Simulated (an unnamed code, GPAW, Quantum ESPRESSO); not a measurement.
**Bands by layer and vacuum level of the (100) face of bcc Na (6-atom slab)**

Aim: the bands that angle-resolved photoemission would see on the (100) face of bcc Na (6-atom slab), and the vacuum level.

Calculated with the unnamed code, Quantum ESPRESSO 7.5 and GPAW 26.7.0; DFT, LDA, plane-wave PAW, default files, scalar-relativistic, in the first sound run; inputs show where later runs differ.

The database entry behind the starting cell differs from later determinations by our own check (0.1 to 0.3 % short, probably kX units), so it need not match the best structure at ambient conditions.

### Step 1. Starting point

The structure is cubic, space group Im-3m (No. 229). Conventional cell: a = 4.282 Å, b = 4.282 Å, c = 4.282 Å, α = 90.00°, β = 90.00°, γ = 90.00°. Na has 8 Na at 3.71 Å nearest.

### Step 2. The crystal that the slab is cut from

The crystal itself, as given and without relaxation, is the reference for what the surface changes.

File input.yaml:

```yaml
crystal:
  lattice:
    - [-2.141, 2.141, 2.141]
    - [2.141, -2.141, 2.141]
    - [2.141, 2.141, -2.141]
  atoms:
    - { symbol: Na, position: [0.0, 0.0, 0.0] }
kpoints:
  mp_grid: { grid: [14, 14, 14] }
scf:
  occupations: { method: fermi_dirac, width: 0.05 }
  n_extra_bands: 12
hamiltonian:
  xc: lda
  pseudopotentials: { kind: paw }
output:
  forces: true
  stress: true
  efg: { contact_densities: true }
  dos:
    projected: true
    de: 0.05
    e_range: [-30, 12]
    nscf_kmesh: { grid: [18, 18, 18] }
```

Started as:

```bash
$ dft run input.yaml --threads 8 --pin off --max-ram 14336MiB --backend cpu --events-out ev --progress --plain --runs-dir out
```

Numbers of over 12 decimals in the logs are rounded to 6 here.

Output:

```text
scf.n_extra_bands = 12 over 5 filled bands (N_el = 9.0): the run solves 17 bands
Engine: dft, aarch64-unknown-linux-gnu
Pseudopotentials: kind: paw
Pseudopotential: Na, paw, valence charge 9, recommended cutoff 420 eV (normal), Na.paw
Functional definition: SPW92
  exchange = slater_x
  correlation = pw_c
Crystal: 1 atoms, lattice volume = 39.256 Å³
Basis set: ecut = 420 eV, 767 PW (Γ)
Bands: 17, of which v1, the nominal top of the filled ones, is band 5 counted from 1 (4 counted from 0)
Symmetry: 48 space group operations
Space group: Im-3m (ITA 229), of the structure as read, at distance tolerance 3.4e-5 Å
k-points: 104 of 2744
Non-local potential: Na, projectors of the file, l = 0: 3, l = 1: 2, l = 2: 1
PAW form: soft (Blöchl's): semilocal exchange-correlation on the pseudo side does not see the compensation charge
PAW frozen core: Na, regenerated for the run's functional, and the local potential with it (the file was generated under x = pbe(κ = 0.804, μ = 0.219515), c = pbe(β = 0.066725))
PAW one-centre angular grid: Na, 110 points (default); XC on 64 Gauss nodes
Initial density: superposition of atomic densities (neutral atoms: chi_scale 0, normalization atom), corrected by the library's trained network
Initial wavefunctions: pseudopotential atomic-orbital guess
Functional: x = slater, c = lda
SCF iter   1: F=—  HF=-1466.589456 eV  |F-HF|=—  |Δ(HF+E_count)|=         —  Δρ=4.99e-3  dr2=4.01e-3  ethr=1.77e-3  ⟨swp⟩=6.1  Hψ=9108  notcnv=0  defer=328
preconditioner: auto → Kerker (q_TF=auto, 2.134 Å⁻¹)  [metal: Δε(μ)=0.080 eV  Ē_g=14.742 eV  σ=0.050 eV  W_gap=0.37  n_scr=12 (ndim 8)  ℏωp=5.9 eV  f_vac=0.000  D(μ)=0.58/eV (n_scr^D=0)]
SCF iter   2: F=—  HF=-1466.586248 eV  |F-HF|=—  |Δ(HF+E_count)|=   3.21e-3  Δρ=1.33e-3  dr2=3.38e-4  ethr=4.45e-5  ⟨swp⟩=2.5  Hψ=3110  notcnv=0  defer=469
SCF iter   3: F=—  HF=-1466.586157 eV  |F-HF|=—  |Δ(HF+E_count)|=   9.07e-5  Δρ=2.31e-4  dr2=1.73e-5  ethr=3.75e-6  ⟨swp⟩=2.2  Hψ=1584  notcnv=0  defer=469
SCF iter   4: F=—  HF=-1466.586181 eV  |F-HF|=—  |Δ(HF+E_count)|=   2.40e-5  Δρ=4.27e-5  dr2=8.17e-7  ethr=1.92e-7  ⟨swp⟩=1.5  Hψ=1210  notcnv=0  defer=469
SCF iter   5: F=—  HF=-1466.586182 eV  |F-HF|=—  |Δ(HF+E_count)|=   5.71e-7  Δρ=1.78e-5  dr2=1.47e-7  ethr=9.08e-9  ⟨swp⟩=2.0  Hψ=1624  notcnv=0  defer=469
SCF iter   6: F=-1466.586182 eV  HF=-1466.586182 eV  |F-HF|=2.46e-9  |Δ(HF+E_count)|=   2.60e-8  Δρ=3.02e-6  dr2=7.08e-9  ethr=1.11e-9  ⟨swp⟩=7.8  Hψ=8085  notcnv=0
SCF 1 converged in 6 iterations: F = -1466.586182 eV  dr2 = 7.08e-9
  greatest PAW one-centre occupation: 0.999 electrons in one spin orbital (limit 2), on the Na atom at site 0 (counted from 0), in its partial waves of l = 0
NSCF: frozen V_eff on 195 k-points
SCF converged after 6 iterations
Free energy (F): -1466.586182 eV
Harris-Foulkes:  -1466.586182 eV  (|F-HF|=2.46e-9)
Internal energy: -1466.581630 eV  (E = F + TS)
E sigma→0 (E₀):  -1466.583906 eV
Entropy (-TS):   -0.004552 eV (-4.552 meV/atom)
Fermi energy:    1.312287 eV
--- Per-component energies (eV) ---
  E_band       = -244.442384
  E_kinetic    = 119.872683
  E_local      = -1459.262281  (includes V_loc(G=0)·N_el)
  E_nonlocal   = 116.560244
  E_hartree    = 533.612224
  E_xc         = -37.177437
  E_vxc        = -48.372847  (∫ρ·V_xc dr)
  E_paw        = -244.683682  (= ΣΔE_a)
  E_vpaw       = -40.461833  (= ΣTr[D̂ρ^β])
  E_aug_tail   = -0.000016  (compensation charges beyond the density's cutoff)
  E_ewald      = -495.644254
  E_core_change = 0.140890  (= ΣΔE_core)
  E_smearing   = -0.004552  (= −TS)
  E_closure    = -0.000000  (closes the sum)
  Σ components = -1466.586182   (vs F -1466.586182, Δ=0.00e0)
--- Forces (eV/Å), atoms counted from 1 ---
  atom   1  Na    -0.00000000     0.00000000    -0.00000000
  max |Σ_I F_I| component: 1.44e-32 eV/Å
--- Stress (GPa, compression-positive) ---
       -1.106876       0.000000      -0.000000
        0.000000      -1.106876       0.000000
        0.000000      -0.000000      -1.106876
  P = ⅓ Tr σ = -1.1069 GPa (-11.069 kbar)
--- PAW observables at the nuclei: V_zz in 10²¹ V/m², potentials from the cell's mean, atoms counted from 1 ---
  atom   1  Na V_zz =    -0.000000   η = 0.0000   by run symmetry: forbidden
            electrostatic potential = -970.537575 V   contact ρ = 5839.008529 e/Å³
--- Band table (eV; the first three rows and the last of 104) ---
  k-point 0: bands = [... 1 lower, -23.6807, -23.6807, -23.6807, -1.8244, 12.6214, 12.6214, 12.6214, 13.6833, ... 8 higher]
  k-point 1: bands = [... 1 lower, -23.6821, -23.6812, -23.6807, -1.7382, 11.4999, 12.1059, 12.2255, 12.9469, ... 8 higher]
  k-point 2: bands = [... 1 lower, -23.6863, -23.6826, -23.6807, -1.4803, 9.7023, 11.3110, 11.5902, 12.1345, ... 8 higher]
  k-point 103: bands = [... 1 lower, -23.7022, -23.7022, -23.7022, 5.8312, 5.8312, 5.9977, 5.9977, 5.9977, ... 8 higher]
```

The job ended after 1.9 s (8 threads of Arm Neoverse N1, shared host; peak memory 0.36 GiB).

Numbers from this step:

| Item | Value |
| --- | --- |
| free energy | -1466.5862 eV |
| energy at zero smearing | -1466.5839 eV |
| smearing term TS | 0.004552 eV |
| Fermi energy | 1.312 eV |
| symmetry operations | 48 |
| pressure | -1.107 GPa |
| zero of energy | Fermi level |
| share of occupied states in no projected shell | 0.005 of the occupied states in the window |
| DOS at the Fermi level | 0.4876 states/eV/cell |

Simulated valence spectra by photon energy, shown to 13 eV, since a deeper line would dwarf them at some energies; the 100 % can be that line's tail at the edge; this run's widths, added to any smearing of the DOS itself: Gaussian 0.2 eV, Lorentzian 0.05 eV plus 0.05 an eV of depth. The intensity by binding energy, zero at the Fermi level; values in % of the maximum within 13 eV:

| binding energy (eV) | 21.2 eV | 40.8 eV | 1486.7 eV | 2150 eV | 8047.8 eV |
| --- | --- | --- | --- | --- | --- |
| -1.0 | 0.943 | 7.16 | 3.20 | 2.55 | 1.41 |
| -0.5 | 2.11 | 8.49 | 4.43 | 3.76 | 2.59 |
| 0.0 | 54.9 | 58.2 | 55.1 | 54.8 | 54.2 |
| 0.5 | 97.9 | 97.7 | 98.8 | 98.8 | 98.8 |
| 1.0 | 88.4 | 88.6 | 90.7 | 90.7 | 90.6 |
| 1.5 | 76.5 | 77.8 | 79.5 | 79.3 | 79.1 |
| 2.0 | 62.6 | 65.3 | 65.8 | 65.5 | 65.0 |
| 2.5 | 45.5 | 49.9 | 48.8 | 48.3 | 47.5 |
| 3.0 | 20.2 | 27.3 | 23.6 | 22.8 | 21.5 |
| 3.5 | 2.56 | 11.5 | 5.88 | 4.94 | 3.30 |
| 4.0 | 1.05 | 10.6 | 4.53 | 3.53 | 1.78 |
| 4.5 | 0.619 | 10.7 | 4.27 | 3.21 | 1.37 |
| 5.0 | 0.417 | 11.0 | 4.25 | 3.14 | 1.20 |
| 5.5 | 0.303 | 11.4 | 4.33 | 3.16 | 1.12 |
| 6.0 | 0.231 | 12.0 | 4.47 | 3.24 | 1.09 |
| 6.5 | 0.183 | 12.6 | 4.66 | 3.35 | 1.09 |
| 7.0 | 0.149 | 13.2 | 4.87 | 3.50 | 1.10 |
| 7.5 | 0.123 | 14.0 | 5.12 | 3.67 | 1.13 |
| 8.0 | 0.104 | 14.8 | 5.40 | 3.86 | 1.17 |
| 8.5 | 0.0888 | 15.7 | 5.71 | 4.07 | 1.22 |
| 9.0 | 0.0768 | 16.6 | 6.05 | 4.31 | 1.28 |
| 9.5 | 0.0672 | 17.7 | 6.43 | 4.58 | 1.35 |
| 10.0 | 0.0592 | 18.9 | 6.86 | 4.87 | 1.43 |
| 10.5 | 0.0526 | 20.2 | 7.32 | 5.20 | 1.51 |
| 11.0 | 0.0471 | 21.7 | 7.84 | 5.57 | 1.61 |
| 11.5 | - | 23.3 | 8.43 | 5.98 | 1.73 |
| 12.0 | - | 25.1 | 9.08 | 6.44 | 1.85 |
| 12.5 | - | 27.1 | 9.81 | 6.96 | 2.00 |

Recipe: projected DOS times atomic cross section and asymmetry factor (unpolarised light, 54.7° from the beam), occupied states only, Fermi edge at 300 K, a Lorentzian width of 0.05 eV growing by 0.05 eV per eV of binding energy, and a resolution of 0.2 eV. Curves are cut 10 eV under the photon energy, above any shell that the free atom's threshold puts out of reach, or at the lower edge of the window: 11.2 eV at 21.2 eV, 26.6 eV at 40.8 eV, 26.6 eV at 1486.7 eV, 26.6 eV at 2150 eV and 26.6 eV at 8047.8 eV. Matrix elements of the solid and inelastic losses aren't modelled, nor non-dipole terms, which matter above 3 keV.

Share of each shell in the spectrum's area (%), by photon energy:

| shell | 21.2 eV | 40.8 eV | 1486.7 eV | 2150 eV | 8047.8 eV |
| --- | --- | --- | --- | --- | --- |
| Na 3s | 98.2 | 1.0 | 3.1 | 4.4 | 14.1 |
| Na 2p | 0.0 | 98.9 | 96.9 | 95.6 | 85.9 |
| Na 3p* | 1.8 | 0.0 | 0.0 | 0.0 | 0.0 |

At the Fermi level the DOS is 0.49 states/eV a cell.

### Step 3. Relaxing the atoms

System of this step: Na. The cell holds 6 atoms: 6 Na. Cell: a = 4.282 Å, b = 4.282 Å, c = 26.705 Å, α = 90.0°, β = 90.0°, γ = 90.0°. It derives from Na. How the cell was made: stoichiometric; both faces alike. Regions: L1, 1 atom (1 Na); L2, 1 atom (1 Na); L3, 1 atom (1 Na); mid, 1 atom (1 Na); rest, 2 atoms (2 Na). Vacuum lies along c.

The cut or typed positions aren't at rest, and spectra shift with geometry, so the relaxation comes first. 2 atoms are held to stand for the bulk.

File input.yaml:

```yaml
crystal:
  lattice:
    - [4.282, 0.0, 0.0]
    - [0.0, 4.282, 0.0]
    - [0.0, 0.0, 26.705]
  atoms:
    - { symbol: Na, position: [1.0, 1.0, 0.700430631] }
    - { symbol: Na, position: [0.5, 0.5, 0.620258379] }
    - { symbol: Na, position: [1.0, 1.0, 0.540086126] }
    - { symbol: Na, position: [0.5, 0.5, 0.459913874] }
    - { symbol: Na, position: [1.0, 1.0, 0.379741621] }
    - { symbol: Na, position: [0.5, 0.5, 0.299569369] }
kpoints:
  mp_grid: { grid: [8, 8, 1] }
scf:
  occupations: { method: fermi_dirac, width: 0.05 }
  n_extra_bands: 8
hamiltonian:
  xc: lda
  pseudopotentials: { kind: paw }
output:
  forces: true
  write_potential: true
  volumetric_format: []
relax:
  f_tol: 0.03
  max_steps: 45
  constraints: [{ sites: [2, 3] }]
```

Output:

```text
[...]
Crystal: 6 atoms, lattice volume = 489.650 Å³
Basis set: ecut = 420 eV, 9497 PW (Γ)
Bands: 35, of which v1, the nominal top of the filled ones, is band 27 counted from 1 (26 counted from 0)
Symmetry: 16 space group operations
[...]
k-points: 15 of 64
[...]
SCF iter   1: F=—  HF=-8798.973259 eV  |F-HF|=—  |Δ(HF+E_count)|=         —  Δρ=3.64e-3  dr2=1.66e-1  ethr=1.77e-3  ⟨swp⟩=10.4  Hψ=2652  notcnv=0  defer=5
[...]
SCF iter   6: F=-8798.942707 eV  HF=-8798.942707 eV  |F-HF|=1.17e-8  |Δ(HF+E_count)|=   3.66e-7  Δρ=2.48e-6  dr2=5.27e-8  ethr=1.26e-8  ⟨swp⟩=7.8  Hψ=3383  notcnv=0
SCF 1 converged in 6 iterations: F = -8798.942707 eV  dr2 = 5.27e-8
  Residual-converged pass: ⟨swp⟩=1.1  Hψ=586  notcnv=0  max |occ|·‖R‖ = 7.0e-9 eV (tolerance 1.0e-8 eV)  dr2=5.27e-8  dr2_onsite=6.30e-9  max |Δocc| = 2.7e-12
[...]
relax step   1: F+E_penalty+E_count = -8798.94270698 eV  Δ(F+E_penalty+E_count) = +0.000e0 eV  max|allowed force component| = 9.891e-2 eV/Å  Δτ_max = 0.0000 Å  (6 SCF iters, dr2 threshold 2.25e-5 eV, accepted)
[...]
iter 1 solved again at ethr=7.96e-6 eV; its pass at ethr=3.10e-3 eV (dr2=4.30e-3 eV) is discarded
[...]
SCF iter   6: F=-8798.953943 eV  HF=-8798.953943 eV  |F-HF|=3.66e-9  |Δ(HF+E_count)|=   1.72e-9  Δρ=5.76e-7  dr2=1.23e-8  ethr=1.85e-10  ⟨swp⟩=7.9  Hψ=2722  notcnv=0
SCF 2 converged in 6 iterations: F = -8798.953943 eV  dr2 = 1.23e-8
relax step   2: F+E_penalty+E_count = -8798.95394289 eV  Δ(F+E_penalty+E_count) = -1.124e-2 eV  max|allowed force component| = 9.055e-2 eV/Å  Δτ_max = 0.0623 Å  (6 SCF iters, accepted)
SCF iter   1: F=—  HF=-8798.986725 eV  |F-HF|=—  |Δ(HF+E_count)|=         —  Δρ=1.20e-3  dr2=5.17e-2  ethr=5.81e-4  ⟨swp⟩=5.7  Hψ=1886  notcnv=0  defer=10
[...]
SCF iter   7: F=-8798.982993 eV  HF=-8798.982993 eV  |F-HF|=5.55e-10  |Δ(HF+E_count)|=   2.76e-9  Δρ=7.93e-7  dr2=6.23e-9  ethr=1.85e-10  ⟨swp⟩=7.9  Hψ=2703  notcnv=0
SCF 3 converged in 7 iterations: F = -8798.982993 eV  dr2 = 6.23e-9
[...]
relax step   3: F+E_penalty+E_count = -8798.98299262 eV  Δ(F+E_penalty+E_count) = -2.905e-2 eV  max|allowed force component| = 5.784e-2 eV/Å  Δτ_max = 0.2000 Å  (7 SCF iters, accepted)
[...]
relax step   4: F+E_penalty+E_count = -8798.99987112 eV  Δ(F+E_penalty+E_count) = -1.688e-2 eV  max|allowed force component| = 2.007e-2 eV/Å  Δτ_max = 0.1946 Å  (6 SCF iters, dr2 threshold 1.36e-6 eV, accepted)
[...]
relax step   5: F+E_penalty+E_count = -8798.99987118 eV  Δ(F+E_penalty+E_count) = -5.879e-8 eV  max|allowed force component| = 2.009e-2 eV/Å  Δτ_max = 0.0000 Å  (2 SCF iters, accepted)
[...]
relax step   6: F+E_penalty+E_count = -8799.00325434 eV  Δ(F+E_penalty+E_count) = -3.383e-3 eV  max|allowed force component| = 1.678e-2 eV/Å  Δτ_max = 0.1881 Å  (6 SCF iters, accepted)
SCF iter   1: F=—  HF=-8799.006132 eV  |F-HF|=—  |Δ(HF+E_count)|=         —  Δρ=5.44e-4  dr2=1.99e-2  ethr=3.10e-4  ⟨swp⟩=4.2  Hψ=1254  notcnv=0  defer=21
[...]
SCF iter   6: F=-8799.004434 eV  HF=-8799.004434 eV  |F-HF|=5.16e-9  |Δ(HF+E_count)|=   1.18e-7  Δρ=1.40e-6  dr2=2.99e-8  ethr=1.85e-10  ⟨swp⟩=8.0  Hψ=2898  notcnv=0
SCF 7 converged in 6 iterations: F = -8799.004434 eV  dr2 = 2.99e-8
relax step   7: F+E_penalty+E_count = -8799.00443413 eV  Δ(F+E_penalty+E_count) = -1.180e-3 eV  max|allowed force component| = 2.863e-3 eV/Å  Δτ_max = 0.0638 Å  (6 SCF iters, accepted)
NSCF: frozen V_eff on 15 k-points
the band table was solved once a step of the walk had ended and its energy, with any forces and stress, was formed, with the checks that follow a solve (2870 applications of the Hamiltonian). They found nothing against the state; the energy, forces and stress were not computed again (output.eigenvalues in the input reference)
WARN: The output density's exchange-correlation potential varies sharply where the density is thin. Do not read a vacuum level from v_tot or v_xc, or from such a field of the output density. On a cell that repeats whose density bears no net charge and no dipole along the vacuum's axis use v_es (v_loc + v_h of the components); under efield.dipole_correction with no amplitude use v_es + v_field, which holds any externa [...]
SCF converged after 6 iterations
Free energy (F): -8799.004434 eV
[...]
Internal energy: -8798.969049 eV  (E = F + TS)
E sigma→0 (E₀):  -8798.986741 eV
Entropy (-TS):   -0.035385 eV (-5.898 meV/atom)
Fermi energy:    -0.741654 eV
[...]
--- Forces (eV/Å), atoms counted from 1 ---
  atom   1  Na     0.00000000     0.00000000     0.00007914
  atom   2  Na     0.00000000     0.00000000    -0.00286262
  atom   3  Na     0.00000000     0.00000000    -0.07174990
  atom   4  Na     0.00000000     0.00000000     0.07174990
  atom   5  Na     0.00000000     0.00000000     0.00286262
  atom   6  Na     0.00000000     0.00000000    -0.00007914
  max |Σ_I F_I| component: 7.05e-18 eV/Å
--- Band table (eV; the first three rows and the last of 15) ---
  k-point 0: bands = [... 23 lower, -25.6995, -3.9343, -3.3717, -2.3423, -1.1981, -0.0561, 1.0259, 1.7199, ... 4 higher]
  k-point 1: bands = [... 23 lower, -25.6997, -3.8023, -3.2408, -2.2136, -1.0714, 0.0666, 1.1449, 1.8400, ... 4 higher]
  k-point 2: bands = [... 23 lower, -25.7002, -3.4084, -2.8502, -1.8292, -0.6930, 0.4244, 0.6167, 1.1712, ... 4 higher]
  k-point 14: bands = [... 23 lower, -25.7019, -0.0382, -0.0382, 0.3372, 0.3372, 0.4567, 0.4567, 0.9207, ... 4 higher]
--- Relaxed structure (7 steps of the walk, 7 accepted, 0 SCFs on fresh bases) ---
  F+E_penalty+E_count = -8799.00443413 eV   max|allowed force component| = 2.863e-3 eV/Å
  atoms:
    - { symbol: Na, position: [1.0, 1.0, 0.678467] }
    - { symbol: Na, position: [0.5, 0.5, 0.609706] }
    - { symbol: Na, position: [1.0, 1.0, 0.540086126] }
    - { symbol: Na, position: [0.5, 0.5, 0.459913874] }
    - { symbol: Na, position: [1.0, 1.0, 0.390294] }
    - { symbol: Na, position: [0.5, 0.5, 0.321533] }
```

The job ended after 16 s (8 threads; peak memory 1 GiB).

Relaxation path:

| step | energy less that of the first step (eV) | largest force component (eV/Å) |
| --- | --- | --- |
| 1 | 0.0000 | 0.0989 |
| 2 | -0.0112 | 0.0905 |
| 3 | -0.0403 | 0.0578 |
| 4 | -0.0572 | 0.0201 |
| 5 | -0.0572 | 0.0201 |
| 6 | -0.0605 | 0.0168 |
| 7 | -0.0617 | 0.0029 |

The run keeps the 16 symmetry operations that it works with, so distortions that break them were not tested.

The atoms that moved most (Å):

| atom | dx | dy | dz | length |
| --- | --- | --- | --- | --- |
| Na1 | 0.000 | 0.000 | -0.587 | 0.587 |
| Na6 | 0.000 | 0.000 | 0.587 | 0.587 |
| Na2 | 0.000 | 0.000 | -0.282 | 0.282 |
| Na5 | 0.000 | 0.000 | 0.282 | 0.282 |

Numbers from this step:

| Item | Value |
| --- | --- |
| free energy | -8799.0044 eV |
| energy at zero smearing | -8798.9867 eV |
| smearing term TS | 0.03539 eV |
| Fermi energy | -0.7417 eV |
| symmetry operations | 16 |
| work function, upper face | 2.787 eV |
| work function, lower face | 2.787 eV |

Moves this large partly reflect the lattice, which isn't this functional's own: the parent crystal stands at -1.1 GPa.

[end of part 1 of 8]

[Logs are printed without paths, hosts, clocks, repeated set-up lines and the standing remarks that a program may print on its own settings, such as how far it seeks lower states.]

[Hosts, paths, dates, database ids (printed as entryN), source tags and the programs' standing remarks are cut or masked in the printed files.]

[Maps of the electrostatic potential energy from the unnamed code leave out the sawtooth potential of an applied field or a dipole correction, so their vacuum need not be flat; work functions include it.]
